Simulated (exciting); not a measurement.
**Core excitons at the N K edge of GaN**

How far do the exchange and direct terms reshape the N K edge of GaN? The measurement to meet: XANES on a wurtzite GaN film, reported in Local environment of Nitrogen in GaN{y}As{1-y} epilayers on GaAs (001) studied using X-ray absorption near edge spectroscopy (arxiv:cond-mat/0410514, 2004), with lowest peak at 402.5 eV, main peak at 405 eV and peak above the main one at 406.8 eV.

Calculated with exciting sodium; X-ray absorption, core-level Bethe-Salpeter equation, exchange and statically screened direct term, Tamm-Dancoff, all-electron LAPW+lo PBE.

The database entry behind the starting cell differs from later determinations by our own check (about 0.3 % short, ideal inner coordinate), so it need not match the best structure at ambient conditions.

## 1. Set-up

Symmetry: P6_3mc, No. 186, hexagonal system. Conventional cell: a = 3.180 Å, b = 3.180 Å, c = 5.166 Å, α = 90.00°, β = 90.00°, γ = 120.00°. Nearest to Ga lie 4 N at 1.94 to 1.95 Å. Nearest to N lie 4 Ga at 1.94 to 1.95 Å. Farther neighbours and most contacts between anions are not listed.

As a file:

```
Ga N
1.0
     3.18000    0.00000    0.00000
    -1.59000    2.75396    0.00000
     0.00000    0.00000    5.16600
Ga N
2 2
Direct
  0.66667 0.33333 0.50000
  0.33333 0.66667 0.00000
  0.66667 0.33333 0.87500
  0.33333 0.66667 0.37500
```

Differences between curves are given as r.m.s. difference over r.m.s. height.

## 2. The self-consistent potential

The species files are the program's own, with muffin-tin radii set in the input.

input.xml

```
<input>
  <title>GaN</title>
  <structure speciespath="." autormt="false" epslat="1.0e-5">
    <crystal>
      <basevect>6.0093290752 0.0000000000 0.0000000000</basevect>
      <basevect>-3.0046645376 5.2042316388 0.0000000000</basevect>
      <basevect>0.0000000000 0.0000000000 9.7623251580</basevect>
    </crystal>
    <species speciesfile="Ga.xml" rmt="2.059">
      <atom coord="0.6666666667 0.3333333333 0.5000000000"/>
      <atom coord="0.3333333333 0.6666666667 0.0000000000"/>
    </species>
    <species speciesfile="N.xml" rmt="1.492">
      <atom coord="0.6666666667 0.3333333333 0.8750000000"/>
      <atom coord="0.3333333333 0.6666666667 0.3750000000"/>
    </species>
  </structure>
  <groundstate do="fromscratch" xctype="GGA_PBE" ngridk="6 6 3" rgkmax="7" gmaxvr="14" nempty="8" swidth="0.001" maxscl="100" epsengy="1e-5"/>
</input>
```

The run is started by

```sh
> OMP_NUM_THREADS=1 mpirun -n 4 exciting
```

What it wrote:

```text
EXCITING SODIUM started
********************************************************************************
* Ground-state run starting from atomic densities                              *
********************************************************************************
+ Starting initialization                                                      +
 Lattice vectors (cartesian) :
      6.0093290752      0.0000000000      0.0000000000
     -3.0046645376      5.2042316388      0.0000000000
      0.0000000000      0.0000000000      9.7623251580
 Reciprocal lattice vectors (cartesian) :
      1.0455718481      0.6036611880     -0.0000000000
      0.0000000000      1.2073223760      0.0000000000
      0.0000000000     -0.0000000000      0.6436156556
 Unit cell volume                           :     305.3063761438
 Brillouin zone volume                      :       0.8124632593
 Species :    1 (Ga)
     parameters loaded from                 :    Ga.xml
     name                                   :    gallium
     nuclear charge                         :     -31.00000000
     electronic charge                      :      31.00000000
     atomic mass                            :  127097.25380000
     muffin-tin radius                      :       2.05900000
     # of radial points in muffin-tin       :     350
     atomic positions (lattice) :
       1 :   0.00000000  0.00000000  0.00000000
       2 :   0.66666667  0.33333333  0.50000000
 Species :    2 (N)
     parameters loaded from                 :    N.xml
     name                                   :    nitrogen
     nuclear charge                         :      -7.00000000
     electronic charge                      :       7.00000000
     atomic mass                            :   25532.72506000
     muffin-tin radius                      :       1.49200000
     # of radial points in muffin-tin       :     250
     atomic positions (lattice) :
       1 :   0.00000000  0.00000000  0.37500000
       2 :   0.66666667  0.33333333  0.87500000
 Total number of atoms per unit cell        :       4
 Spin treatment                             :    spin-unpolarised
 Number of Bravais lattice symmetries       :      24
 Number of crystal symmetries               :      12
 k-point grid                               :       6    6    3
 Total number of k-points                   :      21
 k-point set is reduced with crystal symmetries
 R^MT_min * |G+k|_max (rgkmax)              :       7.00000000
 Species with R^MT_min                      :       2 (N)
 Maximum |G+k| for APW functions            :       4.69168901
 Maximum |G| for potential and density      :      14.00000000
 G-vector grid sizes                        :      27    27    45
 Total number of G-vectors                  :   14245
 Maximum angular momentum used for
     APW functions                          :       8
     computing H and O matrix elements      :       8
     potential and density                  :       8
     inner part of muffin-tin               :       2
 Total nuclear charge                       :     -76.00000000
 Total electronic charge                    :      76.00000000
 Total core charge                          :      40.00000000
 Total valence charge                       :      36.00000000
 Number of empty states                     :       8
 Total number of valence states             :      27
 Maximum Hamiltonian size                   :     585
 Maximum number of plane-waves              :     549
 Total number of local-orbitals             :      36
 Exchange-correlation type                  :      20
     Perdew-Burke-Ernzerhof, Phys. Rev. Lett. 77, 3865 (1996)
     Generalised gradient approximation (GGA)
 Smearing scheme                            :    Gaussian
 Smearing width                             :       0.00100000
 Using multisecant Broyden potential mixing
+ Ending initialization                                                        +
********************************************************************************
* Groundstate module started                                                   *
********************************************************************************
 Output level for this task is set to normal
+ Self-consistent loop started                                                 +
 Density and potential initialised from atomic data
+ SCF iteration number :    1                                                  +
 Total energy                               :     -3995.81701649
 _______________________________________________________________
 Fermi energy                               :         0.20526943
 Kinetic energy                             :      4077.89058885
 Coulomb energy                             :     -7907.96537840
 Exchange energy                            :      -162.23940297
 Correlation energy                         :        -3.50282397
 DOS at Fermi energy (states/Ha/cell)       :         0.00000000
 Electron charges :
     core                                   :        40.00000000
     core leakage                           :         0.00928073
     valence                                :        36.00000000
     interstitial                           :         5.90464662
     charge in muffin-tin spheres :
                  atom     1    Ga          :        28.77059679
                  atom     2    Ga          :        28.77059679
                  atom     3     N          :         6.27707990
                  atom     4     N          :         6.27707990
     total charge in muffin-tins            :        70.09535338
     total charge                           :        76.00000000
 Estimated fundamental gap                  :         0.13183530
        valence-band maximum at    1      0.0000  0.0000  0.0000
     conduction-band minimum at    1      0.0000  0.0000  0.0000
[... further iterations ...]
| Convergence targets achieved. Performing final SCF iteration                 +
 Total energy                               :     -3997.83600471
 _______________________________________________________________
 Fermi energy                               :         0.27276831
 Kinetic energy                             :      4074.63207444
 Coulomb energy                             :     -7907.16348390
 Exchange energy                            :      -161.77975184
 Correlation energy                         :        -3.52484341
 DOS at Fermi energy (states/Ha/cell)       :         0.00000000
 Electron charges :
     core                                   :        40.00000000
     core leakage                           :         0.00906387
     valence                                :        36.00000000
     interstitial                           :         6.59686851
     charge in muffin-tin spheres :
                  atom     1    Ga          :        29.06262738
                  atom     2    Ga          :        29.06262738
                  atom     3     N          :         5.63893836
                  atom     4     N          :         5.63893836
     total charge in muffin-tins            :        69.40313149
     total charge                           :        76.00000000
 Estimated fundamental gap                  :         0.07287821
        valence-band maximum at    1      0.0000  0.0000  0.0000
     conduction-band minimum at    1      0.0000  0.0000  0.0000
+ Self-consistent loop stopped                                                 +
 STATE.OUT is written
********************************************************************************
* Groundstate module stopped                                                   *
********************************************************************************
 Total time spent (seconds)                 :        49.81
| EXCITING SODIUM stopped                                                      =
```

It took 51 s on 4 MPI ranks of Arm Neoverse V1, shared host.

The mesh shows a gap of 1.98 eV. Core levels (Dirac, from the valence top):

```tsv
atom	level	energy (eV)
Ga	2s1/2	-1255.6
Ga	2p1/2	-1110.8
Ga	2p3/2	-1083.1
Ga	3s1/2	-142.1
Ga	3p1/2	-95.2
Ga	3p3/2	-91.6
N	1s1/2	-375.2
```

## 3. A richer basis for the empty states

Each species file gets more local orbitals, built from u and its energy derivative at 0.15 Ha and u at 0.9 Ha.

input.xml is that of step 2.

SPECIES.xml, added lines

```
<lo l="L">  <!-- L = 0, 1, 2 -->
  <wf matchingOrder="0" trialEnergy="0.1500" searchE="false"/>
  <wf matchingOrder="1" trialEnergy="0.1500" searchE="false"/>
  <wf matchingOrder="0" trialEnergy="0.9000" searchE="false"/>
</lo>
```

The run is started by

```sh
> OMP_NUM_THREADS=1 mpirun -n 4 exciting
```

What it wrote:

```text
EXCITING SODIUM started
********************************************************************************
* Ground-state run starting from atomic densities                              *
********************************************************************************
+ Starting initialization                                                      +
[... lattice and species ...]
 Spin treatment                             :    spin-unpolarised
 Number of Bravais lattice symmetries       :      24
[...]
valence-band maximum at    1      0.0000  0.0000  0.0000
     conduction-band minimum at    1      0.0000  0.0000  0.0000
+ Self-consistent loop stopped                                                 +
 STATE.OUT is written
********************************************************************************
* Groundstate module stopped                                                   *
********************************************************************************
 Total time spent (seconds)                 :       112.03
| EXCITING SODIUM stopped                                                      =
[key lines of the parts left out:]
Total energy                               :     -3997.83652877
Fermi energy                               :         0.27320253
```

It took 1.9 min on 4 MPI ranks.

Against the first ground state the total energy moves by -4 meV an atom and the gap by 0.00 eV.

[end of part 1 of 3]

[Banner, clock and machine lines of the logs are left out without a mark of their own.]

[Logs are printed without paths, hosts, clocks, repeated set-up lines and the standing remarks that a program may print on its own settings, such as how far it seeks lower states.]

[Hosts, paths, dates, database ids (printed as entryN), source tags and the programs' standing remarks are cut or masked in the printed files.]
